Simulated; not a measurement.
**AlPt (Pm-3m): a soft mode frozen in**

Wanted: the energy along a soft mode of AlPt (Pm-3m) and the structure at the end.

Method: DFT PBEsol, scalar-relativistic, plane waves, PAW; PAW set soft_1.

**1. The structure**

Symmetry: Pm-3m, No. 221, cubic system. The conventional cell has a = 3.060 Å, b = 3.060 Å, c = 3.060 Å, α = 90.00°, β = 90.00°, γ = 90.00°. Nearest to Al lie 8 Pt at 2.65 Å. Nearest to Pt lie 8 Al at 2.65 Å. Farther neighbours are not listed.

Structure file:

```cif
data_structure
_symmetry_space_group_name_H-M 'P 1'
_symmetry_Int_Tables_number 1
_cell_length_a 3.0602
_cell_length_b 3.0602
_cell_length_c 3.0602
_cell_angle_alpha 90.000
_cell_angle_beta 90.000
_cell_angle_gamma 90.000
_cell_volume 28.66
loop_
_atom_site_label
_atom_site_type_symbol
_atom_site_fract_x
_atom_site_fract_y
_atom_site_fract_z
_atom_site_occupancy
Al1 Al 0.00000 0.00000 0.00000 1
Pt2 Pt 0.50000 0.50000 0.50000 1
```

**2. Phonons on a q mesh**

The cell comes from relaxations at this level that are not shown. Stability and thermal properties need the whole zone. Linear response on a 4×4×4 q mesh gives force constants as far as a supercell of that size would.

File input.yaml:

```yaml
crystal:
  lattice:
    - [3.0602009801, 0.0, 0.0]
    - [0.0, 3.0602009801, 0.0]
    - [0.0, 0.0, 3.0602009801]
  atoms:
    - { symbol: Al, position: [0.0, 0.0, 0.0] }
    - { symbol: Pt, position: [0.5, 0.5, 0.5] }
kpoints:
  mp_grid: { grid: [16, 16, 16] }
hamiltonian:
  xc: pbesol
  pseudopotentials: { kind: paw, paw: { folder: soft_1 }, xc_functional: pbe }
scf:
  occupations: { method: methfessel_paxton, width: 0.2 }
output:
  eigenvalues: true
phonons:
  method: dfpt
  qmesh: [4, 4, 4]
  temperatures: { t_max: 1000, t_step: 50 }
  qpath:
    path:
      - [[0.0, 0.0, 0.0], [0.0, 0.5, 0.0], [0.5, 0.5, 0.0], [0.0, 0.0, 0.0], [0.5, 0.5, 0.5], [0.0, 0.5, 0.0]]
      - [[0.5, 0.5, 0.5], [0.5, 0.5, 0.0]]
    npoints: 10
```

Launch:

```console
$ dft run input.yaml --threads 4 --pin off --max-ram 10240MiB --backend cpu --events-out ev --progress --plain --runs-dir out
```

Numbers of over 12 decimals in the logs are rounded to 6 here.

The program printed:

```text
Engine: dft, x86_64-unknown-linux-gnu
Pseudopotentials: kind: paw
Pseudopotential: Al, paw, valence charge 3, recommended cutoff 420 eV (normal), soft_1/Al.paw
Pseudopotential: Pt, paw, valence charge 18, recommended cutoff 420 eV (normal), soft_1/Pt.paw
Functional definition: PBEsol
  exchange = pbesol_x
  correlation = pbesol_c
Crystal: 2 atoms, lattice volume = 28.658 Å³
Basis set: ecut = 420 eV, 587 PW (Γ), exchange–correlation on 48×48×48 points (8 copies of the dense FFT grid, shifted against one another)
Bands: 15, of which v1, the nominal top of the filled ones, is band 11 counted from 1 (10 counted from 0)
Symmetry: 48 space group operations
k-points: 165 of 4096
Non-local potential: Al, projectors of the file, l = 0: 2, l = 1: 2, l = 2: 1
Non-local potential: Pt, projectors of the file, l = 0: 3, l = 1: 2, l = 2: 2, l = 3: 1
PAW form: soft (Blöchl's): semilocal exchange-correlation on the pseudo side does not see the compensation charge
PAW frozen core: Al, regenerated for the run's functional, and the local potential with it (the file was generated under x = pbe(κ = 0.804, μ = 0.219515), c = pbe(β = 0.066725))
PAW frozen core: Pt, regenerated for the run's functional, and the local potential with it (the file was generated under x = pbe(κ = 0.804, μ = 0.219515), c = pbe(β = 0.066725))
PAW one-centre angular grid: Al, 110 points (default); XC on 64 Gauss nodes
PAW one-centre angular grid: Pt, 590 points (default); XC on 64 Gauss nodes
Initial density: superposition of atomic densities (chi_scale 0.1, normalization cell, long waves kept (reshape's long-wave potential 0.00 eV rms))
Initial wavefunctions: pseudopotential atomic-orbital guess
Functional: x = pbesol(κ = 0.804, μ = 0.123457), c = pbesol(β = 0.046)
SCF iter   1: F=—  HF=-12912.590213 eV  |F-HF|=—  |Δ(HF+E_count)|=         —  Δρ=9.40e-2  dr2=3.04e0  ethr=3.10e-3  ⟨swp⟩=4.2  Hψ=11320  notcnv=0
preconditioner: auto → none  [metal: Δε(μ)=0.019 eV  Ē_g=10.081 eV  σ=0.200 eV  W_gap=0.08  n_scr=6 (ndim 8)  ℏωp=25.0 eV  f_vac=0.000  D(μ)=0.87/eV (n_scr^D=6)  sad-step TF]
SCF iter   2: F=—  HF=-12912.092635 eV  |F-HF|=—  |Δ(HF+E_count)|=   4.98e-1  S|Δr|=    0.00e0  Δρ=5.64e-2  dr2=1.13e0  ethr=3.10e-3  ⟨swp⟩=2.3  Hψ=4641  notcnv=0  defer=31
SCF iter   3: F=—  HF=-12911.804959 eV  |F-HF|=—  |Δ(HF+E_count)|=   2.88e-1  S|Δr|=    0.00e0  Δρ=4.29e-3  dr2=6.64e-3  ethr=3.10e-3  ⟨swp⟩=2.0  Hψ=4012  notcnv=0  defer=31
SCF iter   4: F=—  HF=-12911.803580 eV  |F-HF|=—  |Δ(HF+E_count)|=   1.38e-3  S|Δr|=    0.00e0  Δρ=4.02e-4  dr2=3.20e-5  ethr=3.16e-5  ⟨swp⟩=1.0  Hψ=3798  notcnv=0  defer=32
SCF iter   5: F=—  HF=-12911.803573 eV  |F-HF|=—  |Δ(HF+E_count)|=   6.74e-6  S|Δr|=    0.00e0  Δρ=1.04e-4  dr2=2.44e-6  ethr=1.52e-7  ⟨swp⟩=2.2  Hψ=3664  notcnv=0  defer=32
SCF iter   6: F=—  HF=-12911.803575 eV  |F-HF|=—  |Δ(HF+E_count)|=   1.69e-6  S|Δr|=    0.00e0  Δρ=6.01e-6  dr2=6.91e-9  ethr=1.16e-8  ⟨swp⟩=2.6  Hψ=3883  notcnv=0  defer=32
SCF iter   7: F=—  HF=-12911.803575 eV  |F-HF|=—  |Δ(HF+E_count)|=   3.62e-9  S|Δr|=    0.00e0  Δρ=5.07e-7  dr2=5.75e-11  ethr=3.29e-11  ⟨swp⟩=2.3  Hψ=4024  notcnv=0  defer=32
SCF iter   8: F=-12911.803575 eV  HF=-12911.803575 eV  |F-HF|=3.64e-12  |Δ(HF+E_count)|=  2.36e-11  S|Δr|=    0.00e0  Δρ=3.34e-8  dr2=3.51e-13  ethr=1.00e-12  ⟨swp⟩=6.2  Hψ=10033  notcnv=0
SCF 1 converged in 8 iterations: F = -12911.803575 eV  dr2 = 3.51e-13
  greatest PAW one-centre occupation: 1.000 electrons in one spin orbital (limit 2), on the Pt atom at site 1 (counted from 0), in its partial waves of l = 0
phonons: the bands overlap, so this run is a metal and interpolates without the dipole-dipole term. If the crystal is really an insulator or semiconductor, its LO-TO splitting is missing
NSCF: frozen V_eff on 165 k-points
NSCF: frozen V_eff on 405 k-points
DFPT response loops at q = (0, 0, 0) (fractional): preconditioner auto → Kerker (q_TF=auto, 2.591 Å⁻¹) (partly filled bands, converged f_vac=0.000); β = 1.00, the filter's whole step (`scf.mixing.beta` (0.50) is not read by the response loops under this deck's `scf.mixing.preconditioner`; to damp them name `kerker` or `kerker_dos`, under which they read `scf.mixing.beta`, and type it under 1.00, their step now; both keys bind the ground state too); Broyden in place of MSR1
NSCF: frozen V_eff on 2592 k-points
DFPT response loops at q = (0, 0, 0.25) (fractional): mixed as the last ones told, above
NSCF: frozen V_eff on 1458 k-points
DFPT response loops at q = (0, 0, -0.5) (fractional): mixed as the last ones told, above
NSCF: frozen V_eff on 4608 k-points
DFPT response loops at q = (0, 0.25, 0.25) (fractional): mixed as the last ones told, above
NSCF: frozen V_eff on 2592 k-points
DFPT response loops at q = (0, 0.25, -0.5) (fractional): mixed as the last ones told, above
NSCF: frozen V_eff on 1458 k-points
DFPT response loops at q = (0, -0.5, -0.5) (fractional): mixed as the last ones told, above
NSCF: frozen V_eff on 4352 k-points
DFPT response loops at q = (0.25, 0.25, 0.25) (fractional): mixed as the last ones told, above
NSCF: frozen V_eff on 4608 k-points
DFPT response loops at q = (0.25, 0.25, -0.5) (fractional): mixed as the last ones told, above
NSCF: frozen V_eff on 2592 k-points
DFPT response loops at q = (0.25, -0.5, -0.5) (fractional): mixed as the last ones told, above
NSCF: frozen V_eff on 810 k-points
DFPT response loops at q = (-0.5, -0.5, -0.5) (fractional): mixed as the last ones told, above
SCF converged after 8 iterations
Stability not checked: this state was not tested for a lower state beside it, because cold or Methfessel-Paxton smearing, or corrected tetrahedra, fill the levels in a way that the test cannot read (fill_not_monotonic; see scf.lower_state_search)
Free energy (F): -12911.803575 eV
Harris-Foulkes:  -12911.803575 eV  (|F-HF|=3.64e-12)
Internal energy: -12911.804910 eV  (E = F + TS)
E sigma→0 (E₀):  -12911.803909 eV
Entropy (-TS):   0.001334 eV (0.667 meV/atom)
Fermi energy:    17.445589 eV
--- Per-component energies (eV) ---
  E_band       = -211.501499
  E_kinetic    = 624.319179
  E_local      = -2080.394109  (includes V_loc(G=0)·N_el)
  E_nonlocal   = 216.432100
  E_hartree    = 827.976120
  E_xc         = -270.674649
  E_vxc        = -303.260333  (∫ρ·V_xc dr)
  E_paw        = -9803.097835  (= ΣΔE_a)
  E_vpaw       = -324.551631  (= ΣTr[D̂ρ^β])
  E_aug_tail   = 0.001089  (compensation charges beyond the density's cutoff)
  E_ewald      = -2426.672975
  E_core_change = 0.306170  (= ΣΔE_core)
  E_smearing   = 0.001334  (= −TS)
  E_closure    = 0.000000  (closes the sum)
  Σ components = -12911.803575   (vs F -12911.803575, Δ=0.00e0)
--- Band table (eV; the first three rows and the last of 165) ---
  k-point 0: bands = [... 7 lower, 14.7399, 14.7399, 14.7399, 21.3494, 21.3494, 21.3494, 26.5510, 26.5510]
  k-point 1: bands = [... 7 lower, 14.6647, 14.6647, 14.7475, 20.8991, 21.4850, 21.4850, 26.4036, 26.7797]
  k-point 2: bands = [... 7 lower, 14.4629, 14.4629, 14.7695, 19.9043, 21.8679, 21.8679, 26.0050, 27.0067]
  k-point 164: bands = [... 7 lower, 16.1057, 16.1057, 18.1769, 19.1731, 19.1731, 19.1731, 22.4242, 23.6468]
--- Phonons (Γ-DFPT): 2 representative perturbations + reference (Σ response iterations 6) ---
  ASR residual: 4.135e-5 → 0.000e0 eV/Å²; symmetrization residual: 2.182e-6 eV/Å²
  ASR residual per site (eV/Å²): 2.75e-6 4.14e-5
  Γ frequencies (cm⁻¹): 0.00 0.00 0.00 223.97 223.97 223.97
--- Phonons (arbitrary-q DFPT): 10 irreducible q on the 4×4×4 mesh ---
  q = [0.0000, 0.0000, 0.0000] (star 1, of the zone-centre solve; hermiticity 9.98e-7, symmetrization 2.57e-12): -0.00 -0.00 0.00 223.97 223.97 223.97
  q = [0.0000, 0.0000, 0.2500] (star 6, 4 solved perturbations in 4032 linear systems a pass and spin channel, the states on 1296 of 4096 k-point pairs; hermiticity 1.18e-7, symmetrization 1.19e-12): 52.52 52.52 77.42 234.02 234.02 295.63
  q = [0.0000, 0.0000, -0.5000] (star 3, 4 solved perturbations in 2268 linear systems a pass and spin channel, the states on 729 of 4096 k-point pairs; hermiticity 5.95e-14, symmetrization 1.44e-12): 52.32 52.32 117.72 247.30 247.30 352.49
  q = [0.0000, 0.2500, 0.2500] (star 12, 4 solved perturbations in 7056 linear systems a pass and spin channel, the states on 2304 of 4096 k-point pairs; hermiticity 1.41e-7, symmetrization 5.95e-14): -26.45 59.88 74.88 232.06 259.06 305.46
  q = [0.0000, 0.2500, -0.5000] (star 12, 6 solved perturbations on 1296 of 4096 k-point pairs; hermiticity 3.80e-7, symmetrization 6.65e-15): 33.59 53.61 91.89 232.32 267.66 319.10
  q = [0.0000, -0.5000, -0.5000] (star 3, 4 solved perturbations in 2268 linear systems a pass and spin channel, the states on 729 of 4096 k-point pairs; hermiticity 5.21e-7, symmetrization 4.61e-14): 44.24 60.81 60.81 217.70 284.89 284.89
  q = [0.2500, 0.2500, 0.2500] (star 8, 2 solved perturbations on 2176 of 4096 k-point pairs; hermiticity 3.35e-7, symmetrization 1.65e-12): 21.53 21.53 68.61 264.86 264.86 286.54
  q = [0.2500, 0.2500, -0.5000] (star 12, 4 solved perturbations in 7056 linear systems a pass and spin channel, the states on 2304 of 4096 k-point pairs; hermiticity 4.27e-7, symmetrization 1.30e-12): 16.25 23.83 80.06 255.02 272.50 304.57
  q = [0.2500, -0.5000, -0.5000] (star 6, 4 solved perturbations in 4032 linear systems a pass and spin channel, the states on 1296 of 4096 k-point pairs; hermiticity 2.94e-7, symmetrization 2.79e-14): 38.03 70.75 70.75 260.95 291.79 291.79
  q = [-0.5000, -0.5000, -0.5000] (star 1, 2 solved perturbations on 405 of 4096 k-point pairs; hermiticity 1.96e-13, symmetrization 1.52e-12): 76.68 76.68 76.68 298.16 298.16 298.16
  sum rule: each row above includes the acoustic sum rule's correction from the zone centre's row sums; it moved no ω² by more than (0.24 cm⁻¹)²
  mesh force constants: q→R imaginary residual 2.92e-18; ASR residual 4.135e-5 → 0.000e0 eV/Å²; symmetrization residual 4.441e-15 eV/Å²
  interpolated dispersion: 62 rows × 6 modes
  density of states and harmonic sums: on the 20×20×20 q-mesh, interpolated from the force constants of a 4×4×4 supercell (no non-analytic term)
  largest difference from the sums on the solved wave vectors: F 2.90e-2 eV, S 4.05e-5 and C_V 1.16e-5 eV/K
  zero-point energy: 0.060033 eV/cell   skipped modes (ω ≤ 0): 31, of them read as no rigid motion or as one in doubt: 28 (1.005e-1 modes/cell left out, lowest -30.08 cm⁻¹)   left out of the sums: 1.68e-2 of the cell's modes: C_V's classical limit lies that fraction below 3 k_B per atom; for a crystal, a wire or a layer, F and S can be off by more, and a phonons.interpolated_qmesh denser along its periods is the remedy for the sampling
```

Run time: 4.1 min. Hardware: 4 threads of Intel Xeon Platinum 8488C (Sapphire Rapids), shared host; peak memory 2.3 GiB.

This step gave:

* volume per atom: 14.33 Å³
* gap on the k-mesh: 0 eV
* sum-rule residual before enforcement: 4.14e-5 eV/Å²
* lowest frequency on the path: -30.08 cm⁻¹
* point group: m-3m
* highest frequency on the path or at a solved wavevector: 352.5 cm⁻¹
* highest optical mode at the zone centre (no LO-TO term): 224.0 cm⁻¹
* lowest optical zone-centre mode: 224.0 cm⁻¹
* lowest mode on the q mesh (acoustic modes at Γ apart): -26.45 cm⁻¹

Frequencies (cm⁻¹) solved at each irreducible wavevector; negative means imaginary. Frequencies by wavevector, by row:

| q in reciprocal lattice units | star | mode 1 | mode 2 | mode 3 | mode 4 | mode 5 | mode 6 |
| --- | --- | --- | --- | --- | --- | --- | --- |
| 0 0 0 | 1 | 0 | 0 | 0 | 224 | 224 | 224 |
| 0 0 0.25 | 6 | 52.5 | 52.5 | 77.4 | 234 | 234 | 295.6 |
| 0 0 -0.5 | 3 | 52.3 | 52.3 | 117.7 | 247.3 | 247.3 | 352.5 |
| 0 0.25 0.25 | 12 | -26.4 | 59.9 | 74.9 | 232.1 | 259.1 | 305.5 |
| 0 0.25 -0.5 | 12 | 33.6 | 53.6 | 91.9 | 232.3 | 267.7 | 319.1 |
| 0 -0.5 -0.5 | 3 | 44.2 | 60.8 | 60.8 | 217.7 | 284.9 | 284.9 |
| 0.25 0.25 0.25 | 8 | 21.5 | 21.5 | 68.6 | 264.9 | 264.9 | 286.5 |
| 0.25 0.25 -0.5 | 12 | 16.2 | 23.8 | 80.1 | 255 | 272.5 | 304.6 |
| 0.25 -0.5 -0.5 | 6 | 38 | 70.8 | 70.8 | 260.9 | 291.8 | 291.8 |
| -0.5 -0.5 -0.5 | 1 | 76.7 | 76.7 | 76.7 | 298.2 | 298.2 | 298.2 |

Interpolated from a 4×4×4 q mesh. Phonon branches along the path, in cm⁻¹:

| point | branch 1 | branch 2 | branch 3 | branch 4 | branch 5 | branch 6 |
| --- | --- | --- | --- | --- | --- | --- |
| Γ | 0 | 0 | 0 | 224 | 224 | 224 |
| halfway | 52 | 52 | 77 | 234 | 234 | 296 |
| X | 52 | 52 | 118 | 247 | 247 | 352 |
| halfway | 34 | 54 | 92 | 232 | 268 | 319 |
| M | 44 | 61 | 61 | 218 | 285 | 285 |
| halfway | -26 | 60 | 75 | 232 | 259 | 306 |
| Γ | 0 | 0 | 0 | 224 | 224 | 224 |
| halfway | 22 | 22 | 69 | 265 | 265 | 286 |
| R | 77 | 77 | 77 | 298 | 298 | 298 |
| halfway | 16 | 24 | 80 | 255 | 272 | 305 |
| X | 52 | 52 | 118 | 247 | 247 | 352 |
| jump to R | 77 | 77 | 77 | 298 | 298 | 298 |
| halfway | 38 | 71 | 71 | 261 | 292 | 292 |
| M | 44 | 61 | 61 | 218 | 285 | 285 |

The phonon branches as a text plot (rows in cm⁻¹):

```
    345 |      ****                                    ***
    329 |     *    *                                  *
    313 |    *      *      ***                       *
    297 |   *        **  **   *             *********     ****
    281 |           *******          ********    ***       ** ***
    265 |          *       *** *        *          ****      *
    249 |  *  *****           * *   ****            ******
    233 |*****     **     ******** **                         **
    217 |*           *****       **                             *
    201 |
    185 |
    169 |
    153 |
    137 |
    121 |      ***                                      **
    105 |     *   **                                  **
     89 |    *      *                                *
     74 |   *        **  *******    *****   *********     ****
     58 |  ********** ***********        ****     *     ** *  ***
     42 | **      ******* *     *  *               *  **    *****
     26 |**                      *   ******         ***
     10 |*                 **      **               *
     -6 |                        **
    -22 |                    ****
         Γ      X      M          Γ            R        X|R     M
```

Symmetry leaves 10 wavevectors to solve. The lowest mode among them, the acoustic zeros apart, lies at q = (0, 0.25, 0.25) and is imaginary, 26.4i cm⁻¹, so the energy falls along it. Between them the interpolated path dips to 30i cm⁻¹.

**3. The mode frozen in, largest atomic shift 0 Å**

The mode followed lies at q = (0, 0.25, 0.25) with frequency 26.5i cm⁻¹, the softest among the wavevectors solved. At small amplitude the distorted cell has space group no. 51 by a symmetry search on the positions. The undistorted cell that holds it gives the zero of energy on the same k mesh.

System of this step: AlPt. Symmetry: Pm-3m, No. 221, cubic system. Conventional cell: a = 3.060 Å, b = 3.060 Å, c = 3.060 Å, α = 90.00°, β = 90.00°, γ = 90.00°. Al has 8 Pt at 2.65 Å nearest. Nearest to Pt lie 8 Al at 2.65 Å. Farther neighbours are not listed.

input.yaml, the sections that differ from step 2:

```yaml
crystal:
  lattice:
    - [3.0602009801, 0.0, 0.0]
    - [0.0, 3.0602009801, -3.0602009801]
    - [0.0, 6.1204019603, 6.1204019603]
  atoms:
    - { symbol: Al, position: [0.0, 0.5, 0.25] }
    - { symbol: Al, position: [0.0, 0.0, 0.5] }
    - { symbol: Al, position: [0.0, 0.5, 0.75] }
    - { symbol: Al, position: [0.0, 0.0, 0.0] }
    - { symbol: Pt, position: [0.5, 0.0, 0.25] }
    - { symbol: Pt, position: [0.5, 0.5, 0.5] }
    - { symbol: Pt, position: [0.5, 0.0, 0.75] }
    - { symbol: Pt, position: [0.5, 0.5, 0.0] }
kpoints:
  mp_grid: { grid: [12, 8, 4] }
output:
  forces: true
  stress: true
  eigenvalues: true
# hamiltonian, scf: as in step 2
# phonons: removed
```

The program printed:

```text
[...]
Crystal: 8 atoms, lattice volume = 114.633 Å³
Basis set: ecut = 420 eV, 2253 PW (Γ), exchange–correlation on 48×60×120 points (8 copies of the dense FFT grid, shifted against one another)
Bands: 51, of which v1, the nominal top of the filled ones, is band 42 counted from 1 (41 counted from 0)
Symmetry: 32 space group operations
[...]
k-points: 105 of 384
[...]
k-point 0: bands = [... 38 lower, 14.7351, 14.7403, 16.0243, 18.4664, 18.5968, 18.5968, 19.6696, 19.6696, ... 5 higher]
  k-point 1: bands = [... 38 lower, 14.6482, 14.6884, 16.3225, 17.7489, 18.8378, 19.4799, 19.5304, 19.9179, ... 5 higher]
  k-point 2: bands = [... 38 lower, 14.5570, 14.5570, 16.9694, 16.9694, 19.3222, 19.3222, 20.3420, 20.3420, ... 5 higher]
  k-point 104: bands = [... 38 lower, 15.1747, 15.1747, 16.4917, 16.4917, 16.4917, 16.4917, 19.6705, 19.6705, ... 5 higher]
[key lines of the parts left out:]
SCF converged after 7 iterations
Free energy (F): -51647.213420 eV
Fermi energy:    17.458000 eV
P = ⅓ Tr σ = -0.0603 GPa (-0.603 kbar)
```

Elapsed: 5.6 s, on 4 threads; peak memory 0.77 GiB.

This step gave:

```yaml
pressure: -0.06028 GPa
energy_from_the_undistorted_cell: 0 meV/atom
```

The run ends at a pressure of -0.06 GPa.

**4. The mode frozen in, largest atomic shift 0.14 Å**

The atoms are moved along the unstable eigenvector, the largest shift by 0.14 Å, with the cell fixed.

input.yaml, the sections that differ from step 3:

```yaml
crystal:
  lattice:
    - [3.0602009801, 0.0, 0.0]
    - [0.0, 3.0602009801, -3.0602009801]
    - [0.0, 6.1204019603, 6.1204019603]
  atoms:
    - { symbol: Al, position: [0.0, 0.5, 0.25] }
    - { symbol: Al, position: [0.0, -0.0268135454, 0.5] }
    - { symbol: Al, position: [0.0, 0.5, 0.75] }
    - { symbol: Al, position: [0.0, 0.0268135454, 0.0] }
    - { symbol: Pt, position: [0.5, 0.0, 0.25] }
    - { symbol: Pt, position: [0.5, 0.467650834, 0.5] }
    - { symbol: Pt, position: [0.5, 0.0, 0.75] }
    - { symbol: Pt, position: [0.5, 0.532349166, 0.0] }
output:
  forces: true
  stress: true
  eigenvalues: true
  write_density: true
  write_potential: true
  elf: true
  volumetric_format: npy
# kpoints, hamiltonian, scf: as in step 3
```

The program printed:

```text
[...]
Crystal: 8 atoms, lattice volume = 114.633 Å³
Basis set: ecut = 420 eV, 2253 PW (Γ), exchange–correlation on 48×60×120 points (8 copies of the dense FFT grid, shifted against one another)
Bands: 51, of which v1, the nominal top of the filled ones, is band 42 counted from 1 (41 counted from 0)
Symmetry: 8 space group operations
[...]
k-points: 105 of 384
[...]
k-point 0: bands = [... 38 lower, 14.7645, 14.7750, 15.9825, 18.0965, 18.4039, 18.9774, 19.5292, 19.7780, ... 5 higher]
  k-point 1: bands = [... 38 lower, 14.6974, 14.7005, 16.2773, 17.6160, 18.7361, 19.4659, 19.5062, 19.9003, ... 5 higher]
  k-point 2: bands = [... 38 lower, 14.6181, 14.6181, 16.9009, 16.9009, 19.2431, 19.2431, 20.0226, 20.0226, ... 5 higher]
  k-point 104: bands = [... 38 lower, 15.3335, 15.3335, 16.4902, 16.4902, 16.5056, 16.5056, 19.3850, 19.3850, ... 5 higher]
[key lines of the parts left out:]
SCF converged after 7 iterations
Free energy (F): -51647.217446 eV
Fermi energy:    17.464736 eV
P = ⅓ Tr σ = -0.0354 GPa (-0.354 kbar)
```

It took 6.4 s on 4 threads; peak memory 0.78 GiB; 25 s of CPU time.

Numbers from this step:

| Item | Value |
| --- | --- |
| pressure | -0.03537 GPa |
| energy from the undistorted cell | -0.29 meV/atom |

The energy, extrapolated to zero smearing, is -0.29 meV/atom against the undistorted cell.

The run ends at a pressure of -0.04 GPa, with forces up to 0.0044 eV/Å.

[end of part 1 of 3]

[Logs are printed without paths, hosts, clocks, repeated set-up lines and the standing remarks that a program may print on its own settings, such as how far it seeks lower states.]

[Hosts, paths, dates, database ids (printed as entryN), source tags and the programs' standing remarks are cut or masked in the printed files.]
